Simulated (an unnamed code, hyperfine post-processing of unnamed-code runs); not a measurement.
# Hyperfine shifts in CrCoO4 from spin-polarised DFT, part 2 of 2

Wanted: contact shifts and dipolar anisotropies of 17O and 53Cr in paramagnetic CrCoO4 at 320 K.

DFT, PBEsol+U, plane-wave PAW, default files, collinear spin, scalar-relativistic.

So far. Step 2 (Saturated spin state): Spin density in the bc plane of the conventional cell at fractional x = 0.000, with atoms of Co and Cr and O within 0.2 Å of it.

In doubt: where a d or f shell is part filled, a hybrid can land on a higher state (unnamed code), so the values of those runs are not to be relied on.

**3. One ion reversed at a time**

Above the ordering point the moments are not free: their couplings set the Weiss constant, which scales every shift. Reversing one ion measures these couplings, and shows at once how much of each shift that ion sends.

The input, input.yaml:

```yaml
crystal:
  lattice:
    - [2.762, -4.154, 0.0]
    - [2.762, 4.154, 0.0]
    - [0.0, 0.0, 6.234]
  atoms:
    - { symbol: Co, position: [0.0, 0.0, 0.5], spin: -2.5 }
    - { symbol: Co, position: [0.0, 0.0, 0.0], spin: 2.5 }
    - { symbol: Cr, position: [0.3573914391, 0.6426085609, 0.75] }
    - { symbol: Cr, position: [0.6426085609, 0.3573914391, 0.25] }
    - { symbol: O, position: [0.273662269, 0.2192244757, 0.25] }
    - { symbol: O, position: [0.726337731, 0.7807755243, 0.75] }
    - { symbol: O, position: [0.2192244757, 0.273662269, 0.75] }
    - { symbol: O, position: [0.7807755243, 0.726337731, 0.25] }
    - { symbol: O, position: [0.7572998265, 0.2427001735, 0.4586427331] }
    - { symbol: O, position: [0.2427001735, 0.7572998265, 0.9586427331] }
    - { symbol: O, position: [0.2427001735, 0.7572998265, 0.5413572669] }
    - { symbol: O, position: [0.7572998265, 0.2427001735, 0.0413572669] }
magnetization:
  spin_polarized: true
kpoints:
  mp_grid: { grid: [5, 5, 4] }
scf:
  lower_state_search: "off"
  occupations: { method: fermi_dirac, width: 0.02 }
hamiltonian:
  xc: pbesol
  hubbard: [{ species: Co, l: d, u_eff: 3.3 }]
output:
  efg:
    contact_densities: true
    quadrupole_moments_barn: { Co: 0.42, Cr: -0.15, O: -0.02558 }
  forces: false
```

Run with:

```
> dft run input.yaml --threads 4 --pin off --max-ram 8192MiB --backend cpu --events-out ev --progress --plain --runs-dir out
```

Output:

```text
[a pick of lines, long numbers rounded; other set-up, energy and force rows are left out]
[...]
atom   1  Co V_zz =   +11.674706   η = 0.4507   by run symmetry: allowed   C_q = +118.5631 MHz
[...]
atom   2  Co V_zz =   +11.674664   η = 0.4508   by run symmetry: allowed   C_q = +118.5627 MHz
[...]
atom   3  Cr V_zz =    +1.903515   η = 0.7047   by run symmetry: allowed   C_q = -6.9040 MHz
[...]
atom   4  Cr V_zz =    +1.903515   η = 0.7047   by run symmetry: allowed   C_q = -6.9040 MHz
[...]
atom   5  O  V_zz =    +4.164587   η = 0.6904   by run symmetry: allowed   C_q = -2.5759 MHz
[...]
atom   6  O  V_zz =    +4.164587   η = 0.6904   by run symmetry: allowed   C_q = -2.5759 MHz
[...]
atom   7  O  V_zz =    +4.164587   η = 0.6904   by run symmetry: allowed   C_q = -2.5759 MHz
[...]
atom   8  O  V_zz =    +4.164587   η = 0.6904   by run symmetry: allowed   C_q = -2.5759 MHz
[...]
atom   9  O  V_zz =    +2.393153   η = 0.3823   by run symmetry: allowed   C_q = -1.4802 MHz
[...]
atom  10  O  V_zz =    +2.393143   η = 0.3823   by run symmetry: allowed   C_q = -1.4802 MHz
[...]
atom  11  O  V_zz =    +2.393153   η = 0.3823   by run symmetry: allowed   C_q = -1.4802 MHz
[...]
atom  12  O  V_zz =    +2.393143   η = 0.3823   by run symmetry: allowed   C_q = -1.4802 MHz
[...]
Occupation matrices written to <dir>
```

It took 27 s on 4 threads of Arm Neoverse V1, shared host; peak memory 0.99 GiB.

The parallel state has -21366.0701 eV at zero smearing. Each flip reverses one ion with all its periodic images. It gives an energy and, by half the change of the contact field, the share of that set of ions in each shift at 320 K (ppm; atoms of one site can get unlike shares):

| atom reversed | energy (eV) | change (meV) | O(1) | O(2) | Cr |
| --- | --- | --- | --- | --- | --- |
| Co1 | -21366.0892 | -19.1 | 10700 | 418 / 12200 | 2880 |

In mean-field theory Θ = ΔE (S + 1) / (6 S k_B): Θ = -62 K. Couplings between an ion and its own images are missing, but in this cell they lie beyond the nearest magnetic neighbours. Θ = 0 is used for the shifts.

**4. Other levels of theory**

Spin transfer to the ligands hangs on how far the functional delocalises the open shell, so other levels show how much the fields depend on it.

Contact fields (T) with all moments parallel; times on 4 threads of Arm Neoverse V1, shared host. B3LYP ran on a 3×3×3 mesh, against 5×5×4 for the first row.

| level | moment (μB) | time | O(1) | O(2) | Cr |
| --- | --- | --- | --- | --- | --- |
| PBEsol +U Co 3.3 eV | 6.00 | 29 s | 6.14 | 3.61 | 1.65 |
| PBEsol +U Co 3 eV | 6.00 | 30 s | 6.23 | 3.67 | 1.74 |
| LDA +U Co 3.3 eV | 6.00 | 24 s | 6.27 | 3.66 | 1.79 |
| B3LYP (in doubt) | 6.00 | 2.4 min | 6.87 | 4.17 | 1.63 |

**5. From fields to shifts**

The shift is δ = B · g μB (S + 1) / (3 k_B (T − Θ)) with g = 2; at 320 K and Θ = 0 K one tesla gives 3499 ppm. The anisotropy is a sum over point dipoles on the Co ions, scaled alike; on atoms bound to Co, spin in their own p shell adds an anisotropy that this leaves out.

| site | nucleus | δ_iso (ppm) | with the calculated Θ | reduced anisotropy (ppm) | asymmetry |
| --- | --- | --- | --- | --- | --- |
| O(1) | 17O | 21500 | 18000 | -2040 | 0.33 |
| O(2) | 17O | 12600 | 10600 | 2190 | 0.01 |
| Cr | 53Cr | 5760 | 4830 | -388 | 0.74 |

The reduced anisotropy is δ_zz − δ_iso, with zz the principal value farthest from δ_iso. The Weiss constant adds its own doubt: exchange couplings from semilocal functionals with a U can miss even their sign, and a Θ lower by 100 K would lower every shift by 24 %.

**6. Results**

```json
{
  "spin of Co": "1.50",
  "Weiss constant, mean field (rough, not used)": "-62 K",
  "17O contact shift at 320 K, Θ = 0 K": "21500, 12600 ppm",
  "53Cr contact shift at 320 K, Θ = 0 K": "5760 ppm"
}
```

In words: At 320 K the Co moments shift 17O on O(1) by 21500 ppm, 17O on O(2) by 12600 ppm and 53Cr on Cr by 5760 ppm, scaled with a pure Curie law. No measured Weiss constant is at hand, and the one from single flips is too rough to scale with, so the shifts are given for a pure Curie law; each 30 K of Θ would move them by about 9 %. The calculated Θ of -62 K would multiply them by 0.84. Over the levels shown that keep the moment and carry no mark, the field at O(1) runs from 6.14 T (PBEsol +U Co 3.3 eV) to 6.27 T (LDA +U Co 3.3 eV). 2 further runs of this session (trial settings, or flips that did not finish) are not shown. All this holds only well above the ordering temperature and the strongest exchange, neither of which is computed. The orbital (chemical) shift and the pseudocontact shift from g anisotropy are not included. The moment is taken as spin only; Co in this state can carry an orbital part, which raises the real effective moment. For anions bound to the magnetic ion the point-dipole anisotropy lacks the spin in their own p orbitals, and their lines are broad and relax fast. The dipole sum is for a spherical crystallite; bulk susceptibility, which broadens real lines, and quadrupolar couplings are left out.

[Logs are printed without paths, hosts, clocks, repeated set-up lines and the standing remarks that a program may print on its own settings, such as how far it seeks lower states.]

[Hosts, paths, dates, database ids (printed as entryN), source tags and the programs' standing remarks are cut or masked in the printed files.]
